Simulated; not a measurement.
# Be3N2 (R3m): heat capacity C_V against temperature, fitted and tested on a withheld row

System: Be3N2 (R3m), 3 Be and 2 N in the cell. Cell as run: a = 5.121, b = 5.121, c = 5.121 Å, angles 32.1, 32.1, 32.1°, 5 atoms. From the study “Be3N2 (R3m): phonons and vibrational spectra”.

Method: DFT PBEsol, scalar-relativistic, plane waves, PAW. Settings shared by all rows: cutoff 420 eV, 9×9×9 k-mesh, 3×3×3 q-mesh, fixed occupations. The program's warnings: phonon interpolation lacks quadrupole term. Without the field, the optical modes at Γ span 355 to 938 cm⁻¹. With the macroscopic field of the longitudinal modes the top of the zone-centre spectrum lies at 1103 cm⁻¹, against 938 cm⁻¹ without it. The q mesh stands for a supercell only 8.5 Å across, so branches between the solved wavevectors are rough. These are harmonic frequencies at zero temperature: anharmonic shifts, linewidths and thermal expansion are left out.

Harmonic thermodynamic functions per atom, from the density of states. Interpolated from a 3×3×3 q mesh, rough between the solved points.

Results; the value marked ? is withheld:

```
temperature (K)  heat capacity C_V (J/mol-atom/K)
              0                              0.00
             50                              0.18
            100                              1.72
            200                              7.71
            300                             13.13
            400                             16.78
            500                             19.10
            600                             20.61
            700                             21.63
            800                             22.33
            900                                 ?
           1000                             23.22
```

Q: Choose a law, fit it, and give the withheld heat capacity C_V (temperature = 900 K).

**Law.** At high temperature the harmonic heat capacity approaches 3R as C_V = 3R (1 − Θ²/20T²), a straight line in 1/T², with Θ the second-moment Debye temperature. Only rows above 0.85 × 3R are used. In symbols, C_V = c0 + c1 (10⁴/T²), with heat capacity C_V in J/mol-atom/K.

**Fit.** Least squares on 3 rows: the means are 0.0153443 for 10⁴/T² and 22.3933 for the value; the sums about the means are Sxx = 5.4281e-5 and Sxy = -0.00830102. So c1 = Sxy/Sxx = -152.926 and c0 = 22.3933 − c1 × 0.0153443 = 24.7399.

```
temperature (K)    10⁴/T²  computed     fit  computed − fit
            700  0.020408     21.63  21.619           0.011
            800  0.015625     22.33  22.350          -0.020
           1000      0.01     23.22  23.211           0.009
```

The intercept, 24.74, stands against 3R = 24.94 J/(mol K). From the slope, Θ = √(−20 × 10⁴ c1 / c0) = 1110 K. The 1/T⁴ term that the line leaves out flattens the slope, so this Θ is somewhat low.

**Prediction.** At temperature = 900 K, 10⁴/T² = 0.012346, so the law predicts 22.852 J/mol-atom/K. The computed value is 22.84 J/mol-atom/K, 0.012 below the prediction (0.1 % of it). The row lies between fitted rows, so this is an interpolation.

The run (DFPT phonons, PBEsol, Be3N2, 5 atoms, k-mesh 9×9×9, cutoff 420 eV, q-mesh 3×3×3) took 5.4 min on 4 threads of Arm Neoverse V2, shared host.

[Logs are printed without paths, hosts, clocks, repeated set-up lines and the standing remarks that a program may print on its own settings, such as how far it seeks lower states.]

[Hosts, paths, dates, database ids (printed as entryN), source tags and the programs' standing remarks are cut or masked in the printed files.]
